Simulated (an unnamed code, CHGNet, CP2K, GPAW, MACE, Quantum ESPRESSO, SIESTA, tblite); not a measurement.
# I-4 (COD entry) Al2CdS4, size series (56 atoms) in GPAW

How do the settings of GPAW change the result for I-4 (COD entry) Al2CdS4, size series (56 atoms)? A plane-wave run serves as the yardstick.

Calculated with GPAW 26.7.0; the method is named at each step.

### Step 1. The starting structure

The cell holds 56 atoms: 16 Al, 8 Cd and 32 S. Cell: a = 11.128 Å, b = 11.128 Å, c = 10.320 Å, α = 90.0°, β = 90.0°, γ = 90.0°. It derives from Al2CdS4 (I-4 (measured, COD)), repeated 2×2×1. I-4 (COD entry) Al2CdS4 (cell 5.564, 5.564, 10.32, 90, 90, 90), 2 x 2 x 1 conventional cells; every coordinate displaced by a Gaussian of 0.08 Å. Then every atom was moved at random, 0.03 Å r.m.s. a Cartesian component.

The yardstick, on the same geometry:

- method: Kohn-Sham DFT, PBE, PAW, plane waves (unnamed code); cutoff 420 eV, Γ point, fermi-dirac smearing of 0.05 eV; PAW set soft_2
- r.m.s. force component: 1.254 eV/Å
- longest force: 4.442 eV/Å
- pressure: 1.232 GPa
- gap (highest filled to lowest empty level): 2.17 eV
- SCF cycles: 7
- time: 4.5 s on 8 threads of Arm Neoverse V2, shared host
- CPU time: 32 s

### Step 2. PBE, LCAO dzp, h 0.2 Å

Method: Kohn-Sham DFT, PBE, PAW, atomic orbitals (dzp).

Input file run.py:

```python
import numpy as np
from ase.io import read
from gpaw import GPAW, FermiDirac

atoms = read("structure.xyz")
atoms.calc = GPAW(
    mode="lcao",
    basis="dzp",
    h=0.2,
    xc="PBE",
    kpts={"size": (1, 1, 1), "gamma": True},
    occupations=FermiDirac(0.05),
    maxiter=200,
    symmetry={"point_group": False},
    txt="gpaw.txt",
)
energy = atoms.get_potential_energy(force_consistent=True)
forces = atoms.get_forces()
print(f"energy {energy:.6f} eV")
print("forces (eV/A)")
for i, (a, f) in enumerate(zip(atoms, forces)):
    print(f"{i:4d} {a.symbol:2s} {f[0]:10.5f} {f[1]:10.5f} {f[2]:10.5f}")
print(f"Fermi level {atoms.calc.get_fermi_level():.4f} eV")
for k in range(len(atoms.calc.get_ibz_k_points())):
    for s in range(atoms.calc.get_number_of_spins()):
        e = atoms.calc.get_eigenvalues(kpt=k, spin=s)
        n = np.searchsorted(e, atoms.calc.get_fermi_level())
        print(f"k {k} spin {s} levels about the Fermi level:", np.round(e[max(n - 6, 0):n], 4).tolist(), "|", np.round(e[n:n + 6], 4).tolist())
```

Input file structure.xyz:

```xyz
56
Lattice="11.12800 0.00000 0.00000 0.00000 11.12800 0.00000 0.00000 0.00000 10.32000" Properties=species:S:1:pos:R:3 pbc="T T T"
Al 0.09704 2.78990 2.60931
Al 2.74472 0.00445 7.71926
Al 0.12908 0.07767 10.23610
Al 2.75106 2.84365 5.03998
Cd 2.79279 2.81928 10.26396
Cd 11.12121 11.06702 5.18745
S 1.55247 1.29775 1.29960
S 4.24533 4.30954 1.25894
S 1.37642 4.28383 8.93093
S 4.04603 1.40591 8.97572
S 4.03546 4.11291 6.38261
S 1.27961 1.49594 6.29345
S 4.17556 1.43829 3.83563
S 1.44775 4.13294 3.73336
Al 0.01758 8.37304 2.59496
Al 2.68196 5.43024 7.78737
Al 0.06298 5.57691 0.12745
Al 2.90808 8.54953 5.13957
Cd 2.85978 8.35713 0.11703
Cd 11.10997 5.48176 5.22223
S 1.43996 6.85819 1.31446
S 4.10979 9.77862 1.48835
S 1.41570 9.66489 8.86116
S 4.12849 7.00585 8.95023
S 4.16098 9.79053 6.65207
S 1.36385 6.92607 6.57436
S 4.07674 6.92418 3.84585
S 1.40914 9.67502 3.68713
Al 5.53896 2.71768 2.56473
Al 8.61051 10.90399 7.81389
Al 5.60540 0.09937 10.31257
Al 8.49589 2.71390 5.04080
Cd 8.38183 2.77933 0.00031
Cd 5.45328 0.08435 5.05525
S 7.03512 1.50540 1.33242
S 9.72242 4.24722 1.37225
S 6.94131 4.07863 9.05487
S 9.71141 1.33391 8.96983
S 9.64408 4.13617 6.48643
S 6.91294 1.53544 6.44030
S 9.54415 1.39345 3.89281
S 7.09966 4.22608 3.60674
Al 5.57257 8.27400 2.44501
Al 8.38384 5.59994 7.62679
Al 5.53907 5.61975 0.02291
Al 8.39318 8.41266 5.08229
Cd 8.32308 8.46351 0.03406
Cd 5.48978 5.56378 5.24968
S 6.78875 6.85396 1.33293
S 9.78329 9.79876 1.38247
S 6.86141 9.78441 8.93908
S 9.86575 6.97670 8.99966
S 9.80099 9.51155 6.42048
S 6.95200 7.07407 6.40480
S 9.62694 6.88100 3.71272
S 7.02600 9.70417 3.83264
```

On the command line:

```
> OMP_NUM_THREADS=1 python run.py > output.txt
```

Output:

```text
energy -229.865172 eV
forces (eV/A)
   0 Al   -1.16304   -0.77428   -0.74778
   1 Al   -0.84975    0.75680   -0.06011
   2 Al   -0.20480   -0.88360    0.17376
   3 Al   -0.10018   -0.69314    0.30859
   4 Cd   -0.43196    1.48918    0.68944
   5 Cd   -0.39776   -0.40878   -1.13438
   6 S    -2.14567   -0.52053    1.25287
   7 S     0.23379   -0.63425    1.42575
   8 S    -2.46355   -0.86434    1.16179
   9 S     2.23132   -2.16454   -1.22881
  10 S    -1.13511   -0.97386    1.52587
  11 S     2.52110    0.99752    1.85471
  12 S    -2.44684    2.28615   -2.15978
  13 S     0.63416   -0.11367   -0.49564
  14 Al   -0.79404   -1.62678   -0.59468
  15 Al    1.75288    2.54451   -1.56481
  16 Al   -0.80719    0.03886   -1.03915
  17 Al   -0.63694   -1.62530    0.16369
  18 Cd   -0.55110    0.09400   -0.66370
  19 Cd    0.27237    0.79324   -0.60934
  20 S    -1.38336   -0.11433    1.60458
  21 S     2.22823    1.71177    0.41132
  22 S    -1.18622    1.61113    0.09490
  23 S     1.24646   -2.30380   -0.98055
[...]
48 S     1.03872    0.06218    0.26024
  49 S     1.73872    1.20718    0.31172
  50 S    -0.39934    0.97981   -0.55111
  51 S    -0.17410   -1.27352   -0.37974
  52 S    -0.62300   -0.39284    1.55111
  53 S     1.76277    0.43565    1.20135
  54 S     0.01666    1.66870   -0.23776
  55 S    -0.28329   -0.89871   -1.18962
Fermi level 4.5343 eV
k 0 spin 0 levels about the Fermi level: [3.1217, 3.1442, 3.1645, 3.3672, 3.3973, 3.4615] | [5.5963, 6.168, 6.262, 6.3646, 6.465, 6.5066]
```

gpaw.txt:

```text
Input parameters:
  mode=LCAO(),
  basis={'default': 'dzp'},
  h=0.2,
  kpts=MonkhorstPack(size=(1, 1, 1), gamma=True),
  maxiter=200,
  occupations=Occupations(name='fermi-dirac', width=0.05, fixmagmom=False),
  symmetry=Symmetry(point_group=False),
  xc=XC(name='PBE')
Unit cell  # Å
| periodic |         x |         y |         z |   lengths |    angles |
|----------|-----------|-----------|-----------|-----------|-----------|
|      yes | 11.128000 |  0.000000 |  0.000000 | 11.128000 | 90.000000 |
|      yes |  0.000000 | 11.128000 |  0.000000 | 11.128000 | 90.000000 |
|      yes |  0.000000 |  0.000000 | 10.320000 | 10.320000 | 90.000000 |
Number of symmetries: 1
Symmetry operations  # r_c * U_cc + t_c -> r_c
|   | kind |            matrix            |
|---|------|------------------------------|
| 0 |  E   |  1, 0, 0,  0, 1, 0,  0, 0, 1 |
BZ-sampling:
  Number of BZ points: 1
  Number of IBZ points: 1
  Monkhorst-Pack size: [1, 1, 1]
  Monkhorst-Pack shift: [0, 0, 0]
[... lines left out ...]
eigensolver:
density mixing:
  MSR1-Mixer
occupation numbers:
  Fermi-Dirac:
    width: 0.0500  # eV
FastPoissonSolver using
    Stencil: 6*3+1=19 point O(h^6) finite-difference Laplacian
xc functional:
  name: PBE with 2 nearest neighbor stencil
interpolation: tri-quintic # 5. degree polynomial
convergence criteria:
- Maximum [total energy] change in last 3 cyles: 0.0005 eV / valence electron
- Maximum integral of absolute [dens]ity change: 0.0001 electrons / valence electron
- Maximum integral of absolute [eigenst]ate change: 4e-08 eV^2 / valence electron
maximum number of iterations: 200
SCF iterations
|iter     |      energy | eigst |  dens |
|---------|-------------|-------|-------|
|iter:   1| -235.976661 |      c|       |
|iter:   2| -234.547850 |      c| -1.07 |
|iter:   3| -229.924898 |      c| -1.11 |
|iter:   4| -229.994041 |      c| -1.67 |
|iter:   5| -229.892092c|      c| -2.05 |
|iter:   6| -229.865696c|      c| -2.32 |
|iter:   7| -229.865323c|      c| -3.16 |
|iter:   8| -229.865195c|      c| -3.47 |
|iter:   9| -229.865174c|      c| -3.94 |
|iter:  10| -229.865172c|      c| -4.39c|
Converged in 10 steps
Energy contributions relative to reference atoms: (reference = -1670483.555651)
Energy contributions:
  Kinetic:         391.607885
  Coulomb:        -350.782505
  Zero:              1.757959
  External:          0.000000
  Xc:             -272.448511
  Entropy:          -0.000000
  Spinorbit:         0.000000
  ----------------------------
  Free energy:    -229.865172
  Extrapolated:   -229.865172
dipole moment: (1.972448, -37.119919, -64.053229)  # |e|*Ang
Fermi level: 4.534
Eigenvalues  # (at kpt = [0.000, 0.000, 0.000])
| band index |      eig [eV] | occ [0-2] |
|------------|---------------|-----------|
|          0 |        -9.733 |     2.000 |
|        ... |               |           |
|        160 |         3.005 |     2.000 |
|        161 |         3.081 |     2.000 |
[...]
|        175 |         6.852 |     0.000 |
|        ... |               |           |
|        205 |         8.870 |     0.000 |
Gap: 2.135 eV
Transition (v -> c):
  (s=0, k=0, n=167, [0.00, 0.00, 0.00]) -> (s=0, k=0, n=168, [0.00, 0.00, 0.00])
No difference between direct/indirect transitions
```

Banners, paths, timers and routine set-up lines are dropped from the logs unmarked, and long logs keep their key lines alone; longer cuts are marked.

Against the reference:

```yaml
r_m_s_force_component: 1.288 eV/Å
r_m_s_difference_of_force_components: 106.2 meV/Å
longest_difference_of_force_vectors: 363.6 meV/Å
force_difference_over_r_m_s_force: 8.472 %
slope_of_forces_against_the_reference_s: 1.024
correlation_of_force_components: 0.9969
spacing_of_highest_filled_and_lowest_empty_level: 2.135 eV
gap_difference: -0.0349 eV
```

Length of the force difference by element (eV/Å):

| element | atoms | mean | most |
| --- | --- | --- | --- |
| Al | 16 | 0.12 | 0.24 |
| Cd | 8 | 0.09 | 0.18 |
| S | 32 | 0.21 | 0.36 |

Levels nearest the highest filled one (eV from it): -0.34, -0.32, -0.30, -0.09, -0.06, 0.00, 2.13, 2.71, 2.80, 2.90, 3.00, 3.05.

Local excerpt of 9 atoms (numbers count through the whole input) about S10, picked at random; x, y, z are measured from there.

| atom | x | y | z | distance (Å) | bonds | Fx | Fy | Fz (eV/Å) |
| --- | --- | --- | --- | --- | --- | --- | --- | --- |
| S10 | 0.00 | 0.00 | 0.00 | 0.00 | 3 | 2.23 | -2.16 | -1.23 |
| Cd5 | -1.25 | 1.41 | 1.29 | 2.29 | 4 | -0.43 | 1.49 | 0.69 |
| Al2 | -1.30 | -1.40 | -1.26 | 2.29 | 4 | -0.85 | 0.76 | -0.06 |
| Al31 | 1.56 | -1.31 | 1.34 | 2.43 | 4 | -0.31 | 0.04 | 0.25 |
| S25 | 0.11 | -2.74 | -2.32 | 3.60 | 3 | -0.38 | -0.94 | -0.60 |
| S7 | -2.49 | -0.11 | 2.64 | 3.64 | 3 | -2.15 | -0.52 | 1.25 |
| S11 | -0.01 | 2.71 | -2.59 | 3.75 | 3 | -1.14 | -0.97 | 1.53 |
| S40 | 2.87 | 0.13 | -2.54 | 3.83 | 3 | 2.19 | -0.21 | 0.57 |
| S12 | -2.77 | 0.09 | -2.68 | 3.85 | 3 | 2.52 | 1.00 | 1.85 |

Atoms are counted from 1 here, from 0 in the log.

Forces lie 8.5 % from the reference's.

### Step 3. PBE, LCAO szp(dzp), h 0.2 Å

Method: Kohn-Sham DFT, PBE, PAW, atomic orbitals (szp(dzp)).

Edit run.py of step 2 so:

```diff
@@ -7,3 +7,3 @@
     mode="lcao",
-    basis="dzp",
+    basis="szp(dzp)",
     h=0.2,
```

structure.xyz is that of step 2.

Output:

```text
energy -220.619636 eV
forces (eV/A)
   0 Al   -1.23005   -0.86797   -0.78702
   1 Al   -0.95124    0.87451   -0.11975
   2 Al   -0.22025   -0.94751    0.21756
   3 Al   -0.11311   -0.77710    0.34331
   4 Cd   -0.41809    1.55007    0.69072
   5 Cd   -0.40045   -0.41404   -1.16304
   6 S    -1.93999   -0.56607    1.38161
   7 S     0.02970   -0.61875    1.54339
   8 S    -2.55427   -1.08676    1.09968
   9 S     2.30184   -1.99913   -1.28810
  10 S    -0.95344   -1.03324    1.59352
  11 S     2.39764    1.02699    1.96752
[...]
51 S    -0.11066   -1.10510   -0.45730
  52 S    -0.35563   -0.48166    1.63414
  53 S     1.58961    0.51432    1.28620
  54 S    -0.05372    1.48915   -0.33827
  55 S    -0.28749   -0.70548   -1.29981
Fermi level 4.5750 eV
k 0 spin 0 levels about the Fermi level: [3.1258, 3.1598, 3.1947, 3.4114, 3.439, 3.5372] | [5.6021, 6.2284, 6.2809, 6.4091, 6.526, 6.5473]
```

gpaw.txt:

```text
Input parameters:
  mode=LCAO(),
  basis={'default': 'szp(dzp)'},
  h=0.2,
  kpts=MonkhorstPack(size=(1, 1, 1), gamma=True),
  maxiter=200,
  occupations=Occupations(name='fermi-dirac', width=0.05, fixmagmom=False),
  symmetry=Symmetry(point_group=False),
  xc=XC(name='PBE')
[... lines left out ...]
  Fermi-Dirac:
[... lines left out ...]
convergence criteria:
- Maximum [total energy] change in last 3 cyles: 0.0005 eV / valence electron
[... lines left out ...]
Converged in 9 steps
[... lines left out ...]
  Free energy:    -220.619636
[... lines left out ...]
Fermi level: 4.575
[... lines left out ...]
|          0 |        -9.825 |     2.000 |
|        ... |               |           |
|        160 |         3.028 |     2.000 |
|        161 |         3.096 |     2.000 |
[...]
|        175 |         6.905 |     0.000 |
|        ... |               |           |
|        205 |         9.083 |     0.000 |
Gap: 2.065 eV
Transition (v -> c):
  (s=0, k=0, n=167, [0.00, 0.00, 0.00]) -> (s=0, k=0, n=168, [0.00, 0.00, 0.00])
No difference between direct/indirect transitions
```

Compared with the plane-wave run:

* r.m.s. force component: 1.302 eV/Å
* r.m.s. difference of force components: 210.3 meV/Å
* longest difference of force vectors: 600.1 meV/Å
* force difference over r.m.s. force: 16.77 %
* slope of forces against the reference's: 1.025
* correlation of force components: 0.9872
* gap (highest filled to lowest empty level): 2.065 eV
* gap difference: -0.1048 eV

This is a coarse setting, run to see what it loses.

Against the first run (8.5 %), the force difference from the reference is 17 %, with 528 basis functions against 792: the smaller basis costs accuracy.

### Step 4. PBE, LCAO dzp, h 0.2 Å, other mixer settings

Method: Kohn-Sham DFT, PBE, PAW, atomic orbitals (dzp).

Edit run.py of step 3 so:

```diff
@@ -2,3 +2,3 @@
 from ase.io import read
-from gpaw import GPAW, FermiDirac
+from gpaw import GPAW, FermiDirac, Mixer
 
@@ -7,3 +7,3 @@
     mode="lcao",
-    basis="szp(dzp)",
+    basis="dzp",
     h=0.2,
@@ -12,2 +12,3 @@
     occupations=FermiDirac(0.05),
+    mixer=Mixer(0.03, 7, 100),
     maxiter=200,
```

structure.xyz is that of step 3.

Output:

```text
energy -229.865175 eV
forces (eV/A)
   0 Al   -1.16406   -0.77363   -0.74751
   1 Al   -0.84941    0.75718   -0.06060
   2 Al   -0.20544   -0.88408    0.17361
   3 Al   -0.09929   -0.69325    0.30895
   4 Cd   -0.43076    1.49000    0.68798
   5 Cd   -0.39971   -0.40976   -1.13320
   6 S    -2.13738   -0.51844    1.25506
   7 S     0.23245   -0.63258    1.42859
   8 S    -2.46710   -0.86850    1.16015
   9 S     2.23253   -2.15446   -1.23344
  10 S    -1.12263   -0.96848    1.52909
  11 S     2.51383    0.99937    1.85751
  12 S    -2.43927    2.28299   -2.15736
  13 S     0.63254   -0.09872   -0.49845
  14 Al   -0.79398   -1.62673   -0.59493
  15 Al    1.75376    2.54427   -1.56521
  16 Al   -0.80721    0.03850   -1.03928
  17 Al   -0.63769   -1.62553    0.16368
  18 Cd   -0.55082    0.09295   -0.66291
  19 Cd    0.27165    0.79091   -0.61013
  20 S    -1.37726   -0.11305    1.60866
  21 S     2.22273    1.70635    0.41410
  22 S    -1.18368    1.59891    0.09300
  23 S     1.24446   -2.29854   -0.98139
[...]
48 S     1.04789    0.05826    0.26155
  49 S     1.73212    1.20424    0.31152
  50 S    -0.40117    0.97144   -0.55315
  51 S    -0.17507   -1.27105   -0.38359
  52 S    -0.61544   -0.39863    1.55086
  53 S     1.75659    0.43022    1.20086
  54 S     0.01794    1.65945   -0.23928
  55 S    -0.28582   -0.89404   -1.19290
Fermi level 4.5361 eV
k 0 spin 0 levels about the Fermi level: [3.1216, 3.1441, 3.1645, 3.3673, 3.3972, 3.4615] | [5.5959, 6.1677, 6.2616, 6.3642, 6.4646, 6.5063]
```

gpaw.txt:

```text
Input parameters:
  mode=LCAO(),
  basis={'default': 'dzp'},
  h=0.2,
  kpts=MonkhorstPack(size=(1, 1, 1), gamma=True),
  maxiter=200,
  mixer=Pulay(name='pulay', nmaxold=7, beta=0.03, weight=100, sigma=0.015, g_ss=None),
  occupations=Occupations(name='fermi-dirac', width=0.05, fixmagmom=False),
  symmetry=Symmetry(point_group=False),
  xc=XC(name='PBE')
Unit cell  # Å
[... lines left out ...]
  Fermi-Dirac:
[... lines left out ...]
convergence criteria:
- Maximum [total energy] change in last 3 cyles: 0.0005 eV / valence electron
[... lines left out ...]
Converged in 14 steps
[... lines left out ...]
  Free energy:    -229.865175
  Extrapolated:   -229.865175
dipole moment: (1.971323, -37.119811, -64.053699)  # |e|*Ang
Fermi level: 4.536
Eigenvalues  # (at kpt = [0.000, 0.000, 0.000])
| band index |      eig [eV] | occ [0-2] |
|------------|---------------|-----------|
|          0 |        -9.734 |     2.000 |
|        ... |               |           |
|        160 |         3.005 |     2.000 |
|        161 |         3.080 |     2.000 |
[...]
|        175 |         6.851 |     0.000 |
|        ... |               |           |
|        205 |         8.869 |     0.000 |
Gap: 2.134 eV
Transition (v -> c):
  (s=0, k=0, n=167, [0.00, 0.00, 0.00]) -> (s=0, k=0, n=168, [0.00, 0.00, 0.00])
No difference between direct/indirect transitions
```

Compared with the plane-wave run:

| Quantity | Value |
| --- | --- |
| r.m.s. force component | 1.287 eV/Å |
| r.m.s. difference of force components | 108.3 meV/Å |
| longest difference of force vectors | 367.8 meV/Å |
| force difference over r.m.s. force | 8.636 % |
| slope of forces against the reference's | 1.023 |
| correlation of force components | 0.9967 |
| gap (highest filled to lowest empty level) | 2.134 eV |
| gap difference | -0.0353 eV |
| energy less the same-level run's | -0.0001 meV/atom |
| r.m.s. force difference from the same-level run | 4.055 meV/Å |

Against the first run (8.5 %), the force difference from the reference is 8.6 % (14 SCF steps against 10): another solver or mixer reaches the same state.

[end of part 1 of 2]

[Also dropped from logs without a mark: logging warnings of Python, and SIESTA's first energy breakdown and zero terms.]

[Logs are printed without paths, hosts, clocks, repeated set-up lines and the standing remarks that a program may print on its own settings, such as how far it seeks lower states.]

[Hosts, paths, dates, database ids (printed as entryN), source tags and the programs' standing remarks are cut or masked in the printed files.]

[This study's Quantum ESPRESSO runs used version 7.5.]
